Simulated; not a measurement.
# Polarisability and absorbance of two-dimensional WS2 (model structure), part 2 of 2

Aim: how much light one layer of WS2 (model structure) absorbs, and at which energies. The cell was made here by substitution or stacking, whether or not such a phase is known.

DFT, PBE, plane-wave PAW, default files, scalar-relativistic, independent-particle optical response without local fields.

So far. Step 3 (Ground state and bands): There are states at the Fermi level within the smearing, so the occupations stay smeared and the carriers get a Drude term.

**4. Spectrum**

The spectrum is a sum over vertical transitions between filled and empty bands at the fixed density, so many empty bands are needed.

This step: DFT, PBE, plane-wave PAW, default files, scalar-relativistic, independent-particle optical response without local fields.

The input, input.yaml:

```yaml
crystal:
  lattice:
    - [3.2124188433, 0.0, 0.0]
    - [1.6062094216, 2.7820363259, 0.0]
    - [0.0, 0.0, 18.15]
  atoms:
    - { symbol: W, position: [0.3333333333, 0.3333333333, 0.5] }
    - { symbol: S, position: [0.0, 0.0, 0.413184069] }
    - { symbol: S, position: [0.6666666667, 0.6666666667, 0.586815931] }
kpoints:
  mp_grid: { grid: [11, 11, 1] }
scf:
  occupations: { method: fermi_dirac, width: 0.05 }
hamiltonian:
  xc: pbe
  pseudopotentials: { kind: paw }
output:
  optics:
    e_range: [0, 15]
    de: 0.05
    sigma: 0.2
    drude_damping: 0.1
    nscf_kmesh: { grid: [27, 27, 1] }
    bands: { spectra_wanted_up_to: 15 }
```

Command:

```console
> dft run input.yaml --threads 4 --pin off --max-ram 8192MiB --backend cpu --events-out ev --progress --plain --runs-dir out
```

Numbers of over 12 decimals in the logs are rounded to 6 here.

Log:

```text
[...]
Crystal: 3 atoms, lattice volume = 162.208 Å³
Basis set: ecut = 420 eV, 3241 PW (Γ)
Bands: 17, of which v1, the nominal top of the filled ones, is band 13 counted from 1 (12 counted from 0)
Symmetry: 12 space group operations
[...]
k-points: 16 of 121
[...]
SCF iter   1: F=—  HF=-12190.553240 eV  |F-HF|=—  |Δ(HF+E_count)|=         —  Δρ=2.53e-3  dr2=1.53e-2  ethr=1.77e-3  ⟨swp⟩=9.1  Hψ=1833  notcnv=0
[...]
SCF iter   9: F=-12190.552611 eV  HF=-12190.552611 eV  |F-HF|=1.27e-11  |Δ(HF+E_count)|=  5.46e-12  Δρ=3.14e-8  dr2=8.20e-13  ethr=1.00e-12  ⟨swp⟩=3.8  Hψ=853  notcnv=0
SCF 1 converged in 9 iterations: F = -12190.552611 eV  dr2 = 8.20e-13
[...]
WARN: output.optics: on 9 of the rows wanted, those up to 15.000 eV, the energy-loss function is not bounded in the bands left out, and is left empty along some axis. In full: what the bands over the 57 summed would add to eps1, eps2 and the energy-loss function is held between a lower and an upper bound (7 Lanczos steps). eps1, eps2 and their loss function (loss_summed_bands) are given on every row as the summed ban [...]
SCF converged after 9 iterations
Free energy (F): -12190.552611 eV
[...]
Internal energy: -12190.539692 eV  (E = F + TS)
E sigma→0 (E₀):  -12190.546151 eV
Entropy (-TS):   -0.012920 eV (-4.307 meV/atom)
Fermi energy:    0.674656 eV
[...]
--- Band table (eV; the first three rows and the last of 16) ---
  k-point 0: bands = [... 9 lower, -2.5620, -0.2086, -0.1790, -0.1790, 0.0760, 0.0760, 4.0239, 4.0239]
  k-point 1: bands = [... 9 lower, -2.2015, -1.2563, -0.8342, -0.2589, 0.6266, 0.7260, 3.6223, 3.9746]
  k-point 2: bands = [... 9 lower, -2.8691, -1.8308, -1.3981, -0.5182, 1.0335, 1.2898, 3.2412, 3.9659]
  k-point 15: bands = [... 9 lower, -3.6600, -3.6152, -3.1237, 0.7816, 1.5728, 1.7812, 3.8397, 4.6628]
```

The job ended after 15 s (4 threads of Intel Xeon Platinum 8488C (Sapphire Rapids), shared host; peak memory 1.6 GiB).

Read-outs, printed or worked out from the files:

| Property | Result |
| --- | --- |
| strongest absorbance peak | 5.155 eV |
| peak absorbance | 19.20 % |
| bands summed | 57 |
| spectra valid up to | 22.51 eV |
| program's estimate of the k-sum error in Im epsilon | 0.2 % |
| electrons in the f-sum | 21.45 |

The absorbance of the free sheet, E ∥ x or y has structure finer than the step of the table below, so its rows give means over 0.5 eV, whole bins alone (the curve runs from 0.3 to 15 eV). Peaks (eV: height): 1.10: 13.4, 5.15: 19.2, 6.80: 17.6, 9.05: 13.2, 11.25: 13.6.

Absorbance of the free sheet, E ∥ x or y against photon energy; means over each step:

| photon energy (eV) | absorbance of the free sheet, E ∥ x or y (%) |
| --- | --- |
| 1.0 | 11.5 |
| 1.5 | 6.38 |
| 2.0 | 3.75 |
| 2.5 | 4.44 |
| 3.0 | 4.73 |
| 3.5 | 6.20 |
| 4.0 | 5.66 |
| 4.5 | 8.94 |
| 5.0 | 16.3 |
| 5.5 | 15.7 |
| 6.0 | 15.4 |
| 6.5 | 17.3 |
| 7.0 | 16.0 |
| 7.5 | 11.2 |
| 8.0 | 7.56 |
| 8.5 | 10.3 |
| 9.0 | 12.8 |
| 9.5 | 10.8 |
| 10.0 | 11.7 |
| 10.5 | 11.5 |
| 11.0 | 12.5 |
| 11.5 | 12.4 |
| 12.0 | 10.2 |
| 12.5 | 10.3 |
| 13.0 | 10.8 |
| 13.5 | 9.63 |
| 14.0 | 8.72 |
| 14.5 | 8.17 |

The Im polarisability per area, E ∥ x or y has structure finer than the step of the table below, so its rows give means over 0.5 eV, whole bins alone (the curve runs from 0.3 to 15 eV). Peaks (eV: height): 1.05: 22.9, 5.15: 7.36.

Table of Im polarisability per area, E ∥ x or y by photon energy; means over each step:

photon energy (eV), Im polarisability per area, E ∥ x or y (Å) and a bar:
```
      1.0       20.6 ##############################
      1.5        7.5 ##########
      2.0        3.1 ###
      2.5        2.9 ###
      3.0        2.6 ##
      3.5        3.0 ###
      4.0        2.4 ##
      4.5        3.4 ####
      5.0        6.2 ########
      5.5        5.4 #######
      6.0        4.8 ######
      6.5        5.1 ######
      7.0        4.3 #####
      7.5        2.7 ###
      8.0        1.6 #
      8.5        2.1 ##
      9.0        2.6 ##
      9.5        2.0 ##
     10.0        2.1 ##
     10.5        2.0 ##
     11.0        2.1 ##
     11.5        2.0 ##
     12.0        1.5 #
     12.5        1.5 #
     13.0        1.5 #
     13.5        1.2 
     14.0        1.1 
     14.5        1.0
```

The Re polarisability per area, E ∥ x or y by photon energy:

| photon energy (eV) | Re polarisability per area, E ∥ x or y (Å) |
| --- | --- |
| 0.5 | -23.8 |
| 1.0 | -3.78 |
| 1.5 | -8.66 |
| 2.0 | -2.25 |
| 2.5 | -0.0611 |
| 3.0 | 1.20 |
| 3.5 | 1.55 |
| 4.0 | 1.94 |
| 4.5 | 3.76 |
| 5.0 | 3.59 |
| 5.5 | -0.102 |
| 6.0 | 0.388 |
| 6.5 | -0.757 |
| 7.0 | -2.22 |
| 7.5 | -2.33 |
| 8.0 | -1.26 |
| 8.5 | -0.136 |
| 9.0 | -0.749 |
| 9.5 | -1.03 |
| 10.0 | -0.603 |
| 10.5 | -1.02 |
| 11.0 | -0.770 |
| 11.5 | -1.37 |
| 12.0 | -1.29 |
| 12.5 | -1.01 |
| 13.0 | -1.18 |
| 13.5 | -1.35 |
| 14.0 | -1.23 |
| 14.5 | -1.23 |
| 15.0 | -1.22 |

**5. Results**

| Quantity | Value |
| --- | --- |
| gap on the path | 0 eV |
| strongest absorbance peak | 5.16 eV |
| peak absorbance | 19.2 % |

**Reading.** At this level (PBE, independent particles) the WS2 sheet is metallic or nearly so and absorbs 4.0 % of green light at normal incidence. In the base run the highest peak of the absorbance, the carriers’ rise at the lowest energies apart, is 19.2 % of normally incident light, at 5.16 eV (E ∥ x, up to 15 eV). The carriers' damping of 0.1 eV is typed, not computed; it shapes the response at the lowest energies. The run has no spin polarisation; magnetic order or correlation, untested here, could change the spectrum. Spin-orbit coupling is left out although heavy atoms are present. In the base run the cell is 18.1 Å high, and the in-plane polarisability is (ε − 1) times that height over 4π; a run in another cell uses its own height. The Fermi-Dirac width of 0.05 eV acts as an electron temperature of 580 K in the carriers' term.

[Logs are printed without paths, hosts, clocks, repeated set-up lines and the standing remarks that a program may print on its own settings, such as how far it seeks lower states.]

[Hosts, paths, dates, database ids (printed as entryN), source tags and the programs' standing remarks are cut or masked in the printed files.]
